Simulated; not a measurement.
## Bands by layer and vacuum level of the (001) face of hcp Re (6-atom slab)

How far below the vacuum do the levels of the (001) face of hcp Re (6-atom slab) lie, and where along the normal do they sit? Spin–orbit coupling is left out of the bands unless a step names it.

Main program and level: unnamed code; DFT, PBEsol, plane-wave PAW, default files, scalar-relativistic.

**1. Starting point**

The cell holds 6 atoms: 6 Re. Its edges and angles: a = 2.761 Å, b = 2.761 Å, c = 25.145 Å, α = 90.0°, β = 90.0°, γ = 120.0°. It derives from Re. How the cell was made: stoichiometric; both faces alike. Regions: L1, 1 atom (1 Re); L2, 1 atom (1 Re); L3, 1 atom (1 Re); mid, 1 atom (1 Re); rest, 2 atoms (2 Re). Vacuum lies along c.

Coordinates:

```cif
data_structure
_symmetry_space_group_name_H-M 'P 1'
_symmetry_Int_Tables_number 1
_cell_length_a 2.7608
_cell_length_b 2.7608
_cell_length_c 25.1455
_cell_angle_alpha 90.000
_cell_angle_beta 90.000
_cell_angle_gamma 120.000
_cell_volume 165.98
loop_
_atom_site_label
_atom_site_type_symbol
_atom_site_fract_x
_atom_site_fract_y
_atom_site_fract_z
_atom_site_occupancy
Re1 Re 0.33333 0.66667 0.72162 1
Re2 Re 0.66667 0.33333 0.63297 1
Re3 Re 0.33333 0.66667 0.54432 1
Re4 Re 0.66667 0.33333 0.45568 1
Re5 Re 0.33333 0.66667 0.36703 1
Re6 Re 0.66667 0.33333 0.27838 1
```

**2. Relaxation**

Levels and vacuum steps follow bond lengths, so the atoms are relaxed first. 2 atoms are held to stand for the bulk.

The input, input.yaml:

```yaml
crystal:
  lattice:
    - [2.7608, 0.0, 0.0]
    - [-1.3804, 2.3909229348, 0.0]
    - [0.0, 0.0, 25.1455]
  atoms:
    - { symbol: Re, position: [0.333333333, 0.666666667, 0.721620171] }
    - { symbol: Re, position: [0.666666667, 0.333333333, 0.632972102] }
    - { symbol: Re, position: [0.333333333, 0.666666667, 0.544324034] }
    - { symbol: Re, position: [0.666666667, 0.333333333, 0.455675966] }
    - { symbol: Re, position: [0.333333333, 0.666666667, 0.367027898] }
    - { symbol: Re, position: [0.666666667, 0.333333333, 0.278379829] }
kpoints:
  mp_grid: { grid: [12, 12, 1] }
scf:
  occupations: { method: fermi_dirac, width: 0.05 }
  n_extra_bands: 8
hamiltonian:
  xc: pbesol
  pseudopotentials: { kind: paw }
output:
  forces: true
  write_potential: true
  volumetric_format: []
relax:
  f_tol: 0.03
  max_steps: 45
  constraints: [{ sites: [2, 3] }]
```

On the command line:

```console
$ dft run input.yaml --threads 4 --pin off --max-ram 8192MiB --backend cpu --events-out ev --progress --plain --runs-dir out
```

Numbers of over 12 decimals in the logs are rounded to 6 here.

Output:

```text
scf.n_extra_bands = 8 over 45 filled bands (N_el = 90.0): the run solves 53 bands
Engine: dft, x86_64-unknown-linux-gnu
Pseudopotentials: kind: paw
Pseudopotential: Re, paw, valence charge 15, recommended cutoff 420 eV (normal), Re.paw
Functional definition: PBEsol
  exchange = pbesol_x
  correlation = pbesol_c
Crystal: 6 atoms, lattice volume = 165.982 Å³
Basis set: ecut = 420 eV, 3235 PW (Γ), exchange–correlation on 40×40×360 points (8 copies of the dense FFT grid, shifted against one another)
Bands: 53, of which v1, the nominal top of the filled ones, is band 45 counted from 1 (44 counted from 0)
Symmetry: 12 space group operations
Space group: P-3m1 (ITA 164), of the structure as read, at distance tolerance 5.5e-5 Å
k-points: 19 of 144
Non-local potential: Re, projectors of the file, l = 0: 3, l = 1: 2, l = 2: 2, l = 3: 1
PAW form: soft (Blöchl's): semilocal exchange-correlation on the pseudo side does not see the compensation charge
PAW frozen core: Re, regenerated for the run's functional, and the local potential with it (the file was generated under x = pbe(κ = 0.804, μ = 0.219515), c = pbe(β = 0.066725))
PAW one-centre angular grid: Re, 590 points (default); XC on 64 Gauss nodes
Initial density: superposition of atomic densities (neutral atoms: chi_scale 0, normalization atom), corrected by the library's trained network
Initial wavefunctions: pseudopotential atomic-orbital guess
Functional: x = pbesol(κ = 0.804, μ = 0.123457), c = pbesol(β = 0.046)
SCF iter   1: F=—  HF=-64420.814703 eV  |F-HF|=—  |Δ(HF+E_count)|=         —  Δρ=8.95e-3  dr2=8.21e-1  ethr=1.77e-3  ⟨swp⟩=8.8  Hψ=4805  notcnv=0
preconditioner: auto → LDOS  [metal: Δε(μ)=0.026 eV  Ē_g=4.962 eV  σ=0.050 eV  W_gap=0.13  n_scr=18 (ndim 8)  ℏωp=18.7 eV  f_vac=0.412  D(μ)=5.90/eV (n_scr^D=20)  β→1.0]
SCF iter   2: F=—  HF=-64420.792206 eV  |F-HF|=—  |Δ(HF+E_count)|=   2.25e-2  Δρ=3.45e-3  dr2=7.27e-2  ethr=9.12e-4  ⟨swp⟩=2.3  Hψ=1428  notcnv=0  defer=15
SCF iter   3: F=—  HF=-64420.786692 eV  |F-HF|=—  |Δ(HF+E_count)|=   5.51e-3  Δρ=1.58e-3  dr2=2.26e-2  ethr=8.08e-5  ⟨swp⟩=2.8  Hψ=1791  notcnv=0  defer=18
SCF iter   4: F=—  HF=-64420.784045 eV  |F-HF|=—  |Δ(HF+E_count)|=   2.65e-3  Δρ=4.14e-4  dr2=1.88e-3  ethr=2.51e-5  ⟨swp⟩=2.3  Hψ=1489  notcnv=0  defer=18
SCF iter   5: F=—  HF=-64420.783926 eV  |F-HF|=—  |Δ(HF+E_count)|=   1.19e-4  Δρ=1.33e-4  dr2=2.76e-4  ethr=2.09e-6  ⟨swp⟩=2.1  Hψ=1420  notcnv=0  defer=17
SCF iter   6: F=-64420.783923 eV  HF=-64420.783923 eV  |F-HF|=3.21e-7  |Δ(HF+E_count)|=   2.94e-6  Δρ=3.95e-5  dr2=2.68e-6  ethr=2.50e-8  ⟨swp⟩=13.0  Hψ=10143  notcnv=0
SCF 1 converged in 6 iterations: F = -64420.783923 eV  dr2 = 2.68e-6
  Residual-converged pass: ⟨swp⟩=1.0  Hψ=1083  notcnv=0  max |occ|·‖R‖ = 7.1e-9 eV (tolerance 1.0e-8 eV)  dr2=2.68e-6  dr2_onsite=4.02e-8  max |Δocc| = 1.3e-10
  greatest PAW one-centre occupation: 0.999 electrons in one spin orbital (limit 2), on the Re atom at site 3 (counted from 0), in its partial waves of l = 0
relax step   1: F+E_penalty+E_count = -64420.78392314 eV  Δ(F+E_penalty+E_count) = +0.000e0 eV  max|allowed force component| = 1.364e0 eV/Å  Δτ_max = 0.0000 Å  (6 SCF iters, dr2 threshold 2.25e-5 eV, accepted)
Initial density: handed on by an earlier stage of this run
Initial wavefunctions: those handed on with the density
SCF iter   1: F=—  HF=-64421.093799 eV  |F-HF|=—  |Δ(HF+E_count)|=         —  Δρ=1.98e-2  dr2=2.96e0  ethr=3.10e-3  ⟨swp⟩=6.4  Hψ=2969  notcnv=0
preconditioner: auto → LDOS  [metal: Δε(μ)=0.030 eV  Ē_g=5.296 eV  σ=0.050 eV  W_gap=0.15  n_scr=18 (ndim 8)  ℏωp=18.7 eV  f_vac=0.430  D(μ)=4.45/eV (n_scr^D=16)  β→1.0]
SCF iter   2: F=—  HF=-64421.136653 eV  |F-HF|=—  |Δ(HF+E_count)|=   4.29e-2  Δρ=1.71e-2  dr2=2.13e0  ethr=3.10e-3  ⟨swp⟩=3.1  Hψ=1773  notcnv=0  defer=26
SCF iter   3: F=—  HF=-64420.784908 eV  |F-HF|=—  |Δ(HF+E_count)|=   3.52e-1  Δρ=2.64e-3  dr2=7.47e-3  ethr=2.37e-3  ⟨swp⟩=2.1  Hψ=1508  notcnv=0  defer=26
SCF iter   4: F=—  HF=-64420.773114 eV  |F-HF|=—  |Δ(HF+E_count)|=   1.18e-2  Δρ=1.28e-3  dr2=7.79e-3  ethr=8.30e-6  ⟨swp⟩=3.2  Hψ=2441  notcnv=0  defer=27
SCF iter   5: F=—  HF=-64420.771810 eV  |F-HF|=—  |Δ(HF+E_count)|=   1.30e-3  Δρ=2.07e-4  dr2=1.48e-4  ethr=8.30e-6  ⟨swp⟩=2.0  Hψ=1385  notcnv=0  defer=27
SCF iter   6: F=-64420.771824 eV  HF=-64420.771825 eV  |F-HF|=1.00e-6  |Δ(HF+E_count)|=   1.49e-5  Δρ=8.03e-5  dr2=1.27e-5  ethr=1.11e-7  ⟨swp⟩=12.8  Hψ=10981  notcnv=0
SCF 2 converged in 6 iterations: F = -64420.771824 eV  dr2 = 1.27e-5
  greatest PAW one-centre occupation: 0.999 electrons in one spin orbital (limit 2), on the Re atom at site 4 (counted from 0), in its partial waves of l = 0
relax step   2: F+E_penalty+E_count = -64420.77182429 eV  Δ(F+E_penalty+E_count) = +1.210e-2 eV  max|allowed force component| = 2.065e0 eV/Å  Δτ_max = 0.1948 Å  (6 SCF iters, dr2 threshold 1.00e-4 eV, rejected (line search))
iter 1 solved again at ethr=5.40e-4 eV; its pass at ethr=3.10e-3 eV (dr2=4.86e-1 eV) is discarded
SCF iter   1: F=—  HF=-64421.048342 eV  |F-HF|=—  |Δ(HF+E_count)|=         —  Δρ=9.60e-3  dr2=4.71e-1  ethr=5.40e-4  ⟨swp⟩=1.8  Hψ=3644  notcnv=0  defer=19
preconditioner: auto → LDOS  [metal: Δε(μ)=0.010 eV  Ē_g=5.090 eV  σ=0.050 eV  W_gap=0.05  n_scr=18 (ndim 8)  ℏωp=18.7 eV  f_vac=0.417  D(μ)=6.20/eV (n_scr^D=20)  β→1.0]
SCF iter   2: F=—  HF=-64421.026790 eV  |F-HF|=—  |Δ(HF+E_count)|=   2.16e-2  Δρ=5.62e-3  dr2=1.65e-1  ethr=5.23e-4  ⟨swp⟩=3.3  Hψ=1793  notcnv=0  defer=19
SCF iter   3: F=—  HF=-64421.000253 eV  |F-HF|=—  |Δ(HF+E_count)|=   2.65e-2  Δρ=1.76e-3  dr2=2.13e-2  ethr=1.83e-4  ⟨swp⟩=2.7  Hψ=1808  notcnv=0  defer=20
SCF iter   4: F=—  HF=-64420.996569 eV  |F-HF|=—  |Δ(HF+E_count)|=   3.68e-3  Δρ=4.35e-4  dr2=1.25e-3  ethr=2.37e-5  ⟨swp⟩=2.7  Hψ=1662  notcnv=0  defer=21
SCF iter   5: F=—  HF=-64420.996508 eV  |F-HF|=—  |Δ(HF+E_count)|=   6.16e-5  Δρ=1.32e-4  dr2=1.67e-4  ethr=1.39e-6  ⟨swp⟩=2.1  Hψ=1375  notcnv=0  defer=21
SCF iter   6: F=—  HF=-64420.996507 eV  |F-HF|=—  |Δ(HF+E_count)|=   5.48e-7  Δρ=3.95e-5  dr2=7.20e-6  ethr=1.85e-7  ⟨swp⟩=1.9  Hψ=1357  notcnv=0  defer=21
SCF iter   7: F=—  HF=-64420.996497 eV  |F-HF|=—  |Δ(HF+E_count)|=   9.49e-6  Δρ=8.40e-6  dr2=6.49e-7  ethr=8.00e-9  ⟨swp⟩=2.2  Hψ=1497  notcnv=0  defer=24
SCF iter   8: F=-64420.996498 eV  HF=-64420.996498 eV  |F-HF|=2.35e-8  |Δ(HF+E_count)|=   8.04e-8  Δρ=2.55e-6  dr2=3.91e-8  ethr=1.11e-10  ⟨swp⟩=11.9  Hψ=8296  notcnv=0
SCF 3 converged in 8 iterations: F = -64420.996498 eV  dr2 = 3.91e-8
relax step   3: F+E_penalty+E_count = -64420.99649756 eV  Δ(F+E_penalty+E_count) = -2.126e-1 eV  max|allowed force component| = 1.570e-1 eV/Å  Δτ_max = 0.0949 Å  (8 SCF iters, accepted)
[...]
relax step   4: F+E_penalty+E_count = -64420.99732623 eV  Δ(F+E_penalty+E_count) = -8.287e-4 eV  max|allowed force component| = 8.794e-2 eV/Å  Δτ_max = 0.0184 Å  (6 SCF iters, dr2 threshold 1.54e-6 eV, accepted)
SCF iter   1: F=—  HF=-64420.998628 eV  |F-HF|=—  |Δ(HF+E_count)|=         —  Δρ=1.19e-3  dr2=2.22e-2  ethr=2.74e-4  ⟨swp⟩=2.3  Hψ=1561  notcnv=0  defer=22
preconditioner: auto → LDOS  [metal: Δε(μ)=0.014 eV  Ē_g=5.095 eV  σ=0.050 eV  W_gap=0.07  n_scr=18 (ndim 8)  ℏωp=18.7 eV  f_vac=0.417  D(μ)=6.06/eV (n_scr^D=20)  β→1.0]
SCF iter   2: F=—  HF=-64420.998257 eV  |F-HF|=—  |Δ(HF+E_count)|=   3.71e-4  Δρ=6.08e-4  dr2=1.43e-3  ethr=2.47e-5  ⟨swp⟩=1.5  Hψ=1194  notcnv=0  defer=23
SCF iter   3: F=—  HF=-64420.998036 eV  |F-HF|=—  |Δ(HF+E_count)|=   2.21e-4  Δρ=2.39e-4  dr2=5.30e-4  ethr=1.59e-6  ⟨swp⟩=3.3  Hψ=1980  notcnv=0  defer=23
SCF iter   4: F=—  HF=-64420.997980 eV  |F-HF|=—  |Δ(HF+E_count)|=   5.60e-5  Δρ=7.96e-5  dr2=5.22e-5  ethr=5.89e-7  ⟨swp⟩=2.1  Hψ=1339  notcnv=0  defer=23
SCF iter   5: F=—  HF=-64420.997981 eV  |F-HF|=—  |Δ(HF+E_count)|=   4.92e-7  Δρ=1.25e-5  dr2=1.54e-6  ethr=5.80e-8  ⟨swp⟩=2.2  Hψ=1386  notcnv=0  defer=23
SCF iter   6: F=-64420.997981 eV  HF=-64420.997981 eV  |F-HF|=3.18e-8  |Δ(HF+E_count)|=   1.68e-7  Δρ=4.30e-6  dr2=8.15e-8  ethr=1.11e-10  ⟨swp⟩=10.4  Hψ=8956  notcnv=0
SCF 5 converged in 6 iterations: F = -64420.997981 eV  dr2 = 8.15e-8
relax step   5: F+E_penalty+E_count = -64420.99798097 eV  Δ(F+E_penalty+E_count) = -6.547e-4 eV  max|allowed force component| = 1.472e-3 eV/Å  Δτ_max = 0.0092 Å  (6 SCF iters, accepted)
NSCF: frozen V_eff on 19 k-points
the band table was solved once a step of the walk had ended and its energy, with any forces and stress, was formed, with the checks that follow a solve (5298 applications of the Hamiltonian). They found nothing against the state; the energy, forces and stress were not computed again (output.eigenvalues in the input reference)
WARN: The output density's exchange-correlation potential varies sharply where the density is thin. Do not read a vacuum level from v_tot or v_xc, or from such a field of the output density. On a cell that repeats whose density bears no net charge and no dipole along the vacuum's axis use v_es (v_loc + v_h of the components); under efield.dipole_correction with no amplitude use v_es + v_field, which holds any externa [...]
SCF converged after 6 iterations
Free energy (F): -64420.997981 eV
Harris-Foulkes:  -64420.997981 eV  (|F-HF|=3.18e-8)
Internal energy: -64420.950017 eV  (E = F + TS)
E sigma→0 (E₀):  -64420.973999 eV
Entropy (-TS):   -0.047964 eV (-7.994 meV/atom)
Fermi energy:    10.354279 eV
--- Per-component energies (eV) ---
  E_band       = -1642.526125
  E_kinetic    = 3243.864913
  E_local      = -110413.860245  (includes V_loc(G=0)·N_el)
  E_nonlocal   = 308.355704
  E_hartree    = 53956.748533
  E_xc         = -2404.390345
  E_vxc        = -1820.271796  (∫ρ·V_xc dr)
  E_paw        = -51186.218261  (= ΣΔE_a)
  E_vpaw       = -874.093392  (= ΣTr[D̂ρ^β])
  E_aug_tail   = -0.000450  (compensation charges beyond the density's cutoff)
  E_ewald      = 42073.150565
  E_core_change = 1.399569  (= ΣΔE_core)
  E_smearing   = -0.047964  (= −TS)
  E_closure    = 0.000000  (closes the sum)
  Σ components = -64420.997981   (vs F -64420.997981, Δ=0.00e0)
--- Forces (eV/Å), atoms counted from 1 ---
  atom   1  Re    -0.00000000     0.00000000    -0.00147208
  atom   2  Re     0.00000000    -0.00000000    -0.00047694
  atom   3  Re    -0.00000000     0.00000000    -0.76564442
  atom   4  Re     0.00000000    -0.00000000     0.76564442
  atom   5  Re    -0.00000000     0.00000000     0.00047694
  atom   6  Re     0.00000000    -0.00000000     0.00147208
  max |Σ_I F_I| component: 3.04e-17 eV/Å
--- Band table (eV; the first three rows and the last of 19) ---
  k-point 0: bands = [... 41 lower, 8.9758, 9.1917, 9.3018, 9.3018, 9.5357, 9.5357, 10.6843, 10.9891, ... 4 higher]
  k-point 1: bands = [... 41 lower, 9.1693, 9.2037, 9.3598, 9.5050, 9.6004, 9.7536, 10.3721, 10.4094, ... 4 higher]
  k-point 2: bands = [... 41 lower, 9.4193, 9.4980, 9.5414, 9.6585, 9.7573, 10.0199, 10.1076, 10.3471, ... 4 higher]
  k-point 18: bands = [... 41 lower, 8.8584, 8.8584, 10.3075, 10.3339, 11.1035, 12.3294, 12.9109, 12.9109, ... 4 higher]
--- Relaxed structure (5 steps of the walk, 4 accepted, 0 SCFs on fresh bases) ---
  F+E_penalty+E_count = -64420.99798097 eV   max|allowed force component| = 1.472e-3 eV/Å
  atoms:
    - { symbol: Re, position: [0.333333, 0.666667, 0.717862] }
    - { symbol: Re, position: [0.666667, 0.333333, 0.635010] }
    - { symbol: Re, position: [0.333333, 0.666667, 0.544324034] }
    - { symbol: Re, position: [0.666667, 0.333333, 0.455675966] }
    - { symbol: Re, position: [0.333333, 0.666667, 0.364990] }
    - { symbol: Re, position: [0.666667, 0.333333, 0.282138] }
```

Elapsed: 14 s, on 4 threads of Intel Xeon at 2.80GHz (Skylake/Cascade Lake), shared host; peak memory 0.61 GiB.

Step by step:

```
step  energy less that of the first step (eV)  largest force component (eV/Å)
   1                                   0.0000                          1.3636
   2                                   0.0121                          2.0646
   3                                  -0.2126                          0.1570
   4                                  -0.2134                          0.0879
   5                                  -0.2141                          0.0015
```

Relaxation step 2 was tried and not accepted.

Forces are held to the 12 operations that the run works with; a distortion that breaks them can't arise in this run.

The atoms that moved most (Å):

```csv
atom,dx,dy,dz,length
Re1,0.000,0.000,-0.095,0.095
Re6,0.000,0.000,0.095,0.095
Re5,0.000,0.000,-0.051,0.051
Re2,0.000,0.000,0.051,0.051
```

Numbers from this step:

```yaml
free_energy: -64420.9980 eV
energy_at_zero_smearing: -64420.9740 eV
smearing_term_ts: 0.04796 eV
fermi_energy: 10.35 eV
symmetry_operations: 12
work_function_upper_face: 4.997 eV
work_function_lower_face: 4.997 eV
```

The relaxation ends 36 meV an atom lower, with a largest force component of 0.0015 eV/Å on the free atoms.

**3. Bands by layer**

This is the main run. States are solved along the surface zone's path and weighed by where they lie along the normal, since photoemission sees the top layers.

The input, input.yaml:

```yaml
crystal:
  lattice:
    - [2.7608, 0.0, 0.0]
    - [-1.3804, 2.3909229348, 0.0]
    - [0.0, 0.0, 25.1455]
  atoms:
    - { symbol: Re, position: [0.3333333333, 0.6666666667, 0.7178617593] }
    - { symbol: Re, position: [0.6666666667, 0.3333333333, 0.6350103036] }
    - { symbol: Re, position: [0.3333333333, 0.6666666667, 0.544324034] }
    - { symbol: Re, position: [0.6666666667, 0.3333333333, 0.455675966] }
    - { symbol: Re, position: [0.3333333333, 0.6666666667, 0.3649896964] }
    - { symbol: Re, position: [0.6666666667, 0.3333333333, 0.2821382407] }
kpoints:
  mp_grid: { grid: [18, 18, 1] }
scf:
  occupations: { method: fermi_dirac, width: 0.05 }
  n_extra_bands: 8
hamiltonian:
  xc: pbesol
  pseudopotentials: { kind: paw }
output:
  forces: true
  write_potential: true
  volumetric_format: []
  dos:
    projected: true
    de: 0.05
    e_range: [-30, 12]
    method: { smearing: { sigma: 0.15, scheme: gaussian } }
  eigenstates:
    kpoints:
      - [0.33333333, 0.33333333, 0.0]
      - [0.31666667, 0.31666667, 0.0]
      - [0.3, 0.3, 0.0]
      - [0.28333333, 0.28333333, 0.0]
      - [0.26666667, 0.26666667, 0.0]
      - [0.25, 0.25, 0.0]
      # [... 40 more points ...]
      - [0.36666667, 0.26666667, 0.0]
      - [0.35, 0.3, 0.0]
    e_range: [-8.0, 4.0]
    unfold:
      supercell_matrix: [[1, 0, 0], [0, 1, 0], [0, 0, 1]]
      layers:
        axis: 3
        edges: [0.123064, 0.410333, 0.410433, 0.589567, 0.589667, 0.876935]
```

Output:

```text
[...]
Crystal: 6 atoms, lattice volume = 165.982 Å³
Basis set: ecut = 420 eV, 3235 PW (Γ), exchange–correlation on 40×40×360 points (8 copies of the dense FFT grid, shifted against one another)
Bands: 53, of which v1, the nominal top of the filled ones, is band 45 counted from 1 (44 counted from 0)
Symmetry: 12 space group operations
[...]
k-points: 37 of 324
[...]
SCF iter   1: F=—  HF=-64421.081966 eV  |F-HF|=—  |Δ(HF+E_count)|=         —  Δρ=1.11e-2  dr2=2.02e0  ethr=1.77e-3  ⟨swp⟩=8.8  Hψ=9412  notcnv=0
[...]
SCF iter   8: F=-64421.011935 eV  HF=-64421.011935 eV  |F-HF|=9.60e-9  |Δ(HF+E_count)|=   2.65e-7  Δρ=3.42e-6  dr2=1.80e-8  ethr=1.11e-10  ⟨swp⟩=17.4  Hψ=17507  notcnv=0
SCF 1 converged in 8 iterations: F = -64421.011935 eV  dr2 = 1.80e-8
[...]
NSCF: frozen V_eff on 48 k-points
[...]
SCF converged after 8 iterations
Free energy (F): -64421.011935 eV
[...]
Internal energy: -64420.979344 eV  (E = F + TS)
E sigma→0 (E₀):  -64420.995639 eV
Entropy (-TS):   -0.032592 eV (-5.432 meV/atom)
Fermi energy:    10.371874 eV
[...]
--- Forces (eV/Å), atoms counted from 1 ---
  atom   1  Re     0.00000000     0.00000000     0.02674077
  atom   2  Re     0.00000000    -0.00000000    -0.01966814
  atom   3  Re    -0.00000000     0.00000000    -0.79283978
  atom   4  Re     0.00000000    -0.00000000     0.79283978
  atom   5  Re     0.00000000     0.00000000     0.01966814
  atom   6  Re    -0.00000000     0.00000000    -0.02674077
  max |Σ_I F_I| component: 4.63e-18 eV/Å
--- Band table (eV; the first three rows and the last of 37) ---
  k-point 0: bands = [... 41 lower, 8.9470, 9.1739, 9.2731, 9.2731, 9.5104, 9.5104, 10.6683, 10.9630, ... 4 higher]
  k-point 1: bands = [... 41 lower, 9.0347, 9.1843, 9.3656, 9.3691, 9.5067, 9.6087, 10.5210, 10.7208, ... 4 higher]
  k-point 2: bands = [... 41 lower, 9.1114, 9.2808, 9.4557, 9.5875, 9.6233, 9.8900, 10.0379, 10.1934, ... 4 higher]
  k-point 36: bands = [... 41 lower, 8.8318, 8.8318, 10.2838, 10.3086, 11.0774, 12.3041, 12.8881, 12.8881, ... 4 higher]
```

The job ended after 12 s (4 threads; peak memory 0.72 GiB; 37 s of CPU time).

In the SCF lines HF is the Harris–Foulkes energy and dr2 the Hartree energy of the density residual, in eV; the loop may stop once dr2 is under the threshold and the program's other checks hold. Hψ counts applications of the Hamiltonian.

This step gave:

```
free energy                                    : -64421.0119 eV
energy at zero smearing                        : -64420.9956 eV
smearing term TS                               : 0.03259 eV
Fermi energy                                   : 10.37 eV
zero of energy                                 : Fermi level
share of occupied states in no projected shell : 0.0212 of the occupied states in the window
DOS at the Fermi level                         : 4.177 states/eV/cell
work function, upper face                      : 5.013 eV
work function, lower face                      : 5.013 eV
```

A(k,E), total over k along the path and E. Zero: Fermi level.

Values in eV⁻¹, 12 rows by 16 columns, each cell a mean:
```
 1.3  1.2  2.2  3.1  2.6  2.8  3.8  3.3  2.9  3.9  1.8  1.8  1.3  2.1  1.4  1.4
 2.2  1.3  1.0  3.0  4.7  3.5  2.3  3.0  3.6  3.1  2.1  2.9  2.8  2.8  2.9  2.2
 1.3  2.6  3.3  3.1  5.4  5.9  4.6  5.2  7.0  4.9  3.9  3.4  3.0  2.8  2.6  1.4
 4.6  4.5  3.6  3.2  4.4  7.8 10.3  9.1  5.5  4.1  5.2  3.5  2.6  2.6  3.2  4.4
 4.6  3.9  3.7  3.7  3.7  4.9  5.2  5.3  4.1  3.4  1.8  1.2  1.5  2.2  2.8  4.5
 2.1  2.8  3.8  3.3  3.8  2.4  1.0  1.5  3.5  3.4  1.9  1.4  1.4  1.7  3.2  2.2
 5.2  4.6  4.0  4.3  2.3  0.5  0.3  0.4  1.1  2.7  2.9  2.3  1.9  2.2  3.0  4.9
 4.8  3.3  3.1  3.1  0.8  0.3  0.2  0.2  0.4  1.1  2.1  2.7  2.8  2.8  3.7  4.8
 2.3  3.9  3.4  1.8  2.1  0.4  0.2  0.2  1.0  2.8  2.9  2.1  1.7  2.8  3.8  2.4
 0.4  0.5  1.6  1.5  1.6  1.9  0.5  1.0  2.4  1.4  2.2  3.8  4.2  3.9  1.5  0.4
 0.2  0.2  0.4  1.4  1.1  1.8  2.8  2.4  1.2  1.3  2.0  1.9  2.0  1.0  0.3  0.2
 0.1  0.1  0.1  0.7  1.1  1.0  1.0  1.1  0.9  1.4  0.4  0.3  0.3  0.2  0.1  0.1
```
Columns: k along the path (Å⁻¹) from 0 to 3.59; rows upwards: E (eV) from -7.7 to 1.08.

[end of part 1 of 3]

[Logs are printed without paths, hosts, clocks, repeated set-up lines and the standing remarks that a program may print on its own settings, such as how far it seeks lower states.]

[Hosts, paths, dates, database ids (printed as entryN), source tags and the programs' standing remarks are cut or masked in the printed files.]

[Maps of the electrostatic potential energy from the program leave out the sawtooth potential of an applied field or a dipole correction, so their vacuum need not be flat; work functions include it.]
